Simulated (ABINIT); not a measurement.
# Pb (Lead): phonons and their coupling to the electrons, part 4 of 5

Wanted: the coupling constant λ of Pb (Lead) at ambient pressure.

ABINIT 10.8.3; DFT LDA, scalar-relativistic, plane waves, PseudoDojo norm-conserving pseudopotentials.

So far. Step 7 (Interpolated phonon bands): All branches are real along the path. Step 8 (Density of states): At 300 K the heat capacity has reached 99 % of the Dulong-Petit value. The relaxed cell has a = 4.876 Å (conventional setting).

### 10. Electron-phonon sums

The double-delta sum over the Fermi surface is done by tetrahedra, which need no width.

File eph.abi:

```
# electron-phonon driver
optdriver 7
eph_task 1
getwfk_filepath "nscfo_WFK"
getddb_filepath "all_DDB"
getdvdb_filepath "all_DVDB"
ddb_ngqpt 4 4 4
eph_intmeth 2
eph_fsewin 0.15
symdynmat 0
dipdip 0
dipquad 0
quadquad 0
ph_ngqpt 12 12 12
ph_nqshift 1
ph_qshift 0.0 0.0 0.0
ph_intmeth 1
ph_smear 3.0 meV
ph_ndivsm 8
ph_nqpath 3
ph_qpath 
    0.0 0.0 0.0
    0.5 0.0 0.5
    0.625 0.25 0.625
prtphdos 0

# basis, mesh and filling
ecut 24.0
ngkpt 24 24 24
nshiftk 1
shiftk 0.0 0.0 0.0
istwfk *1
occopt 7
tsmear 0.01
nband 13
nstep 100
diemac 1000000.0
prtebands 0
prtgsr 0

# cell and atoms
acell 3*1.0 Angstrom
rprim 
    0.0 2.437870892 2.437870892
    2.437870892 0.0 2.437870892
    2.437870892 2.437870892 0.0
ntypat 1
znucl 82
natom 1
typat 1
xred 
    0.0 0.0 0.0
pp_dirpath "./pseudo"
pseudos "Pb.upf"
```

Launch:

```
$ mrgdv merge all_DVDB dfpt_gammao_POT1 dfpt_qo_DS1_POT1 dfpt_qo_DS1_POT2 dfpt_qo_DS2_POT1 dfpt_qo_DS2_POT2 dfpt_qo_DS3_POT1 dfpt_qo_DS4_POT1 dfpt_qo_DS4_POT2 dfpt_qo_DS4_POT3 dfpt_qo_DS5_POT1 dfpt_qo_DS5_POT3 dfpt_qo_DS6_POT1 dfpt_qo_DS7_POT1 dfpt_qo_DS7_POT2
$ OMP_NUM_THREADS=1 mpirun -n 8 abinit eph.abi > eph.log
```

eph.abo, the main output file:

```text
[banners, grids, parts of the stress and lines that vanish by symmetry left out]
- input  file    -> eph.abi
- output file    -> eph.abo
- root for input  files -> ephi
- root for output files -> epho

 Symmetries : space group Fm -3 m (#225); Bravais cF (face-center cubic)
================================================================================
 Values of the parameters that define the memory need of the present run
     intxc =       0    ionmov =       0      iscf =       7    lmnmax =       6
     lnmax =       6     mgfft =      30  mpssoang =       3    mqgrid =    3001
     natom =       1  nloc_mem =       1    nspden =       1   nspinor =       1
    nsppol =       1      nsym =      48    n1xccc =    2501    ntypat =       1
    occopt =       7   xclevel =       1
-    mband =          13        mffmem =           1         mkmem =          52
       mpw =        1121          nfft =       27000          nkpt =         413
================================================================================
================================================================================

--------------------------------------------------------------------------------
------------- Echo of variables that govern the present computation ------------
--------------------------------------------------------------------------------
-
- outvars: echo of selected default values
-   iomode0 =  0 , fftalg0 =312 , wfoptalg0 =  0
-
- outvars: echo of global parameters not present in the input file
-  max_nthreads =    1
-
 -outvars: echo values of preprocessed input variables --------
            acell      1.8897261259E+00  1.8897261259E+00  1.8897261259E+00 Bohr
              amu      2.07200000E+02
        ddb_ngqpt        4    4    4
           dipdip           0
          dipquad           0
             ecut      2.40000000E+01 Hartree
       eph_fsewin      1.50000000E-01 Hartree
-          fftalg         312
           istwfk        1    0    0    0    0    0    0    0    0    0
                         0    0    1    0    0    0    0    0    0    0
                         0    0    0    0    0    0    0    0    0    0
                         0    0    0    0    0    0    0    0    0    0
                         0    0    0    0    0    0    0    0    0    0
                       outvar_i_n : Printing only first  50 k-points.
              ixc       -1012
              kpt      0.00000000E+00  0.00000000E+00  0.00000000E+00
                       4.16666667E-02  0.00000000E+00  0.00000000E+00
                       8.33333333E-02  0.00000000E+00  0.00000000E+00
                       1.25000000E-01  0.00000000E+00  0.00000000E+00
                       [...]
                       outvar_i_n : Printing only first  50 k-points.
         kptrlatt       24    0    0      0   24    0      0    0   24
          kptrlen      1.56363653E+02
P           mkmem          52
            natom           1
            nband          13
            ngfft          30      30      30
             nkpt         413
            nstep         100
             nsym          48
           ntypat           1
              occ      2.000000  2.000000  2.000000  2.000000  2.000000  2.000000
                       2.000000  0.000000  0.000000  0.000000  0.000000  0.000000
                       0.000000
                       2.000000  2.000000  2.000000  2.000000  2.000000  2.000000
                       [...]
                       prtocc : prtvol=0, do not print more k-points.
           occopt           7
        optdriver           7
       ph_intmeth        1
        ph_ndivsm           8
         ph_ngqpt       12   12   12
        ph_nqpath           3
         ph_smear      1.10247967E-04 Hartree
        prtebands           0
           prtgsr           0
         prtphdos           0
         quadquad           0
            rprim      0.0000000000E+00  2.4378708920E+00  2.4378708920E+00
                       2.4378708920E+00  0.0000000000E+00  2.4378708920E+00
                       2.4378708920E+00  2.4378708920E+00  0.0000000000E+00
          spgroup         225
        symdynmat        0
           symrel      1  0  0   0  1  0   0  0  1      -1  0  0   0 -1  0   0  0 -1
                       0 -1  1   0 -1  0   1 -1  0       0  1 -1   0  1  0  -1  1  0
                      -1  0  0  -1  0  1  -1  1  0       1  0  0   1  0 -1   1 -1  0
                       0  1 -1   1  0 -1   0  0 -1       0 -1  1  -1  0  1   0  0  1
                       [...]
            typat      1
              wtk        0.00007    0.00058    0.00058    0.00058    0.00058    0.00058
                         0.00058    0.00058    0.00058    0.00058    0.00058    0.00058
                         0.00029    0.00043    0.00174    0.00174    0.00174    0.00174
                         0.00174    0.00174    0.00174    0.00174    0.00174    0.00174
                       [...]
                       outvars : Printing only first  50 k-points.
            znucl       82.00000

================================================================================

 chkinp: Checking input parameters for consistency.

================================================================================
== DATASET  1 ==================================================================
-   mpi_nproc: 8, omp_nthreads: 1 (-1 if OMP is not activated)

--- !DatasetInfo
iteration_state: {dtset: 1, }
dimensions: {natom: 1, nkpt: 413, mband: 13, nsppol: 1, nspinor: 1, nspden: 1, mpw: 1121, }
cutoff_energies: {ecut:  24.0, pawecutdg:  -1.0, }
electrons: {nelect:   1.40000000E+01, charge:   0.00000000E+00, occopt:   7.00000000E+00, tsmear:   1.00000000E-02, }
meta: {optdriver: 7, eph_task: 1, }
...

 mkfilename: getwfk from: nscfo_WFK

 mkfilename: getddb from: all_DDB

 mkfilename: getdvdb from: all_DVDB

- Reading GS states from WFK file: nscfo_WFK
- Reading DDB from file: all_DDB
- Reading DVDB from file: all_DVDB

  ==== Info on the Cryst% object ====
 Real(R)+Recip(G) space primitive vectors, cartesian coordinates (Bohr,Bohr^-1):
 R(1)=  0.0000000  4.6069083  4.6069083  G(1)= -0.1085327  0.1085327  0.1085327
 R(2)=  4.6069083  0.0000000  4.6069083  G(2)=  0.1085327 -0.1085327  0.1085327
 R(3)=  4.6069083  4.6069083  0.0000000  G(3)=  0.1085327  0.1085327 -0.1085327
 Unit cell volume ucvol=  1.9555040E+02 bohr^3
 Angles (23,13,12)=  6.00000000E+01  6.00000000E+01  6.00000000E+01 degrees
 Time-reversal symmetry is present
 Reduced atomic positions [iatom, xred, symbol]:
    1)    0.0000000  0.0000000  0.0000000  Pb

 DDB file with 8 blocks has been read.
- Cannot find dielectric tensor and Born effective charges in DDB file: all_DDB
 Values initialized with zeros.
- Cannot find quadrupole tensor in DDB file: all_DDB
 Values initialized with zeros.
       Homogeneous q point set in the B.Z.
 Grid q points  :       64
  1)   0.00000000E+00  0.00000000E+00  0.00000000E+00
  2)   2.50000000E-01  0.00000000E+00  0.00000000E+00
  3)   5.00000000E-01  0.00000000E+00  0.00000000E+00
  4)  -2.50000000E-01  0.00000000E+00  0.00000000E+00
  5)   0.00000000E+00  2.50000000E-01  0.00000000E+00
  6)   2.50000000E-01  2.50000000E-01  0.00000000E+00
  7)   5.00000000E-01  2.50000000E-01  0.00000000E+00
  8)  -2.50000000E-01  2.50000000E-01  0.00000000E+00
  9)   0.00000000E+00  5.00000000E-01  0.00000000E+00
 10)   2.50000000E-01  5.00000000E-01  0.00000000E+00
 11)   5.00000000E-01  5.00000000E-01  0.00000000E+00
 12)  -2.50000000E-01  5.00000000E-01  0.00000000E+00
 13)   0.00000000E+00 -2.50000000E-01  0.00000000E+00
 14)   2.50000000E-01 -2.50000000E-01  0.00000000E+00
[...]
58)   2.50000000E-01  5.00000000E-01 -2.50000000E-01
 59)   5.00000000E-01  5.00000000E-01 -2.50000000E-01
 60)  -2.50000000E-01  5.00000000E-01 -2.50000000E-01
 61)   0.00000000E+00 -2.50000000E-01 -2.50000000E-01
 62)   2.50000000E-01 -2.50000000E-01 -2.50000000E-01
 63)   5.00000000E-01 -2.50000000E-01 -2.50000000E-01
 64)  -2.50000000E-01 -2.50000000E-01 -2.50000000E-01

 The interatomic forces have been obtained

--- Pseudopotential description ------------------------------------------------
- pspini: atom type   1  psp file is ./pseudo/Pb.upf

   6.17979109E+02                                ecore*ucvol(ha*bohr**3)
--------------------------------------------------------------------------------

 Linear tetrahedron method.
 Mesh step:  10.0 (meV) with npts: 4266
 From emin: -12.8 to emax:  29.9 (eV)
 Number of k-points in the IBZ: 413
 Fermi level:   5.65179421E+00 (eV)
 Total electron DOS at Fermi level in states/eV:   4.97254630E-01
 Total number of electrons at eF:   14.0

- Writing electron DOS to file: epho_EDOS

 ==== Fermi surface info ====
 FS integration done with tetrahedron method
 Total number of k-points in the full mesh: 13824
 For spin: 1
    Number of BZ k-points close to the Fermi surface: 13307 [ 96.3 %]
    Maximum number of bands crossing the Fermi level: 3
    min band: 7
    Max band: 9

 q-point =    0.000000E+00    0.000000E+00    0.000000E+00
 Mode number    Frequency (Ha)  Linewidth (Ha)  Lambda(q,n)
    1        0.000000E+00    0.000000E+00    0.000000E+00
    2        0.000000E+00    0.000000E+00    0.000000E+00
    3        0.000000E+00    0.000000E+00    0.000000E+00

 q-point =    2.500000E-01    0.000000E+00    0.000000E+00
 Mode number    Frequency (Ha)  Linewidth (Ha)  Lambda(q,n)
    1        1.132224E-04    3.247201E-07    5.958882E-01
    2        1.132224E-04    3.247180E-07    5.958843E-01
    3        2.599826E-04    1.470774E-06    5.118916E-01

 q-point =    5.000000E-01    0.000000E+00    0.000000E+00
 Mode number    Frequency (Ha)  Linewidth (Ha)  Lambda(q,n)
    1        1.557742E-04    2.893774E-07    2.805394E-01
    2        1.557742E-04    2.893759E-07    2.805379E-01
    3        3.468254E-04    1.207034E-06    2.360578E-01

 q-point =    2.500000E-01    2.500000E-01    0.000000E+00
 Mode number    Frequency (Ha)  Linewidth (Ha)  Lambda(q,n)
    1        1.669662E-04    3.660908E-07    3.089245E-01
    2        1.669662E-04    3.660908E-07    3.089245E-01
    3        2.744687E-04    1.696821E-06    5.298719E-01

 q-point =    5.000000E-01    2.500000E-01    0.000000E+00
 Mode number    Frequency (Ha)  Linewidth (Ha)  Lambda(q,n)
    1        1.877496E-04    4.285169E-07    2.859765E-01
    2        2.470750E-04    3.327822E-07    1.282399E-01
[...]
q-point =   -2.500000E-01    2.500000E-01    0.000000E+00
 Mode number    Frequency (Ha)  Linewidth (Ha)  Lambda(q,n)
[...]
3        3.025403E-04    1.472163E-05    3.783642E+00

 q-point =    5.000000E-01    5.000000E-01    0.000000E+00
 Mode number    Frequency (Ha)  Linewidth (Ha)  Lambda(q,n)
    1        1.687661E-04    4.456872E-07    3.681122E-01
    2        1.687661E-04    4.456872E-07    3.681122E-01
    3        3.211213E-04    2.062234E-06    4.704574E-01

 q-point =   -2.500000E-01    5.000000E-01    2.500000E-01
 Mode number    Frequency (Ha)  Linewidth (Ha)  Lambda(q,n)
    1        2.377792E-04    1.003439E-06    4.175072E-01
    2        2.640054E-04    1.442841E-06    4.869827E-01
    3        2.640054E-04    1.442847E-06    4.869850E-01

 lambda=   1.6430

== END DATASET(S) ==============================================================
================================================================================

 -outvars: echo values of variables after computation
            acell      1.8897261259E+00  1.8897261259E+00  1.8897261259E+00 Bohr
           etotal      0.0000000000E+00
            fcart      0.0000000000E+00  0.0000000000E+00  0.0000000000E+00
           strten      0.0000000000E+00  0.0000000000E+00  0.0000000000E+00
================================================================================
```

The job ended after 47 s (8 MPI ranks of Arm Neoverse V1, shared host).

Numbers from this step:

```
electron-phonon coupling constant                   : 1.643
density of states at the Fermi level                : 0.4973 states/eV/cell
logarithmic mean frequency weighted by the coupling : 76.4 K
```

Couplings of single modes at the solved wavevectors; frequencies and widths converted from Hartree. Mode couplings:

```tsv
q (fractions)	mode	frequency (cm⁻¹)	lambda	linewidth (GHz)
0.25 0 0	1	24.8	0.5959	2.14
0.25 0 0	2	24.8	0.5959	2.14
0.25 0 0	3	57.1	0.5119	9.68
0.5 0 0	1	34.2	0.2805	1.9
0.5 0 0	2	34.2	0.2805	1.9
0.5 0 0	3	76.1	0.2361	7.94
0.25 0.25 0	1	36.6	0.3089	2.41
0.25 0.25 0	2	36.6	0.3089	2.41
0.25 0.25 0	3	60.2	0.5299	11.16
0.5 0.25 0	1	41.2	0.286	2.82
0.5 0.25 0	2	54.2	0.1282	2.19
0.5 0.25 0	3	69.4	0.283	7.92
-0.25 0.25 0	1	35.5	0.3758	2.75
-0.25 0.25 0	2	54	0.2359	3.99
-0.25 0.25 0	3	66.4	3.784	96.86
0.5 0.5 0	1	37	0.3681	2.93
0.5 0.5 0	2	37	0.3681	2.93
0.5 0.5 0	3	70.5	0.4705	13.57
-0.25 0.5 0.25	1	52.2	0.4175	6.6
-0.25 0.5 0.25	2	57.9	0.487	9.49
-0.25 0.5 0.25	3	57.9	0.487	9.49
```

ω_log is not in the output file: it is worked out here from the mode couplings with the weights of the stars. The run also writes an interpolated α²F; it is smeared by 3 meV, which distorts soft spectra, and is not used here.

λ sums to 1.6 on the q mesh, where the acoustic modes at Γ count as zero; the strongest single coupling, 3.8, is that of mode 3 at q = (-0.25 0.25 0) (the Gaussian sums give totals of 1.6 and 1.1), a spike that the Gaussian sums don't show.

(Part 4 of 5 ends here.)

[Host names and launcher messages were left out of these logs when they were recorded.]

[Logs are printed without paths, hosts, clocks, repeated set-up lines and the standing remarks that a program may print on its own settings, such as how far it seeks lower states.]

[Hosts, paths, dates, database ids (printed as entryN), source tags and the programs' standing remarks are cut or masked in the printed files.]
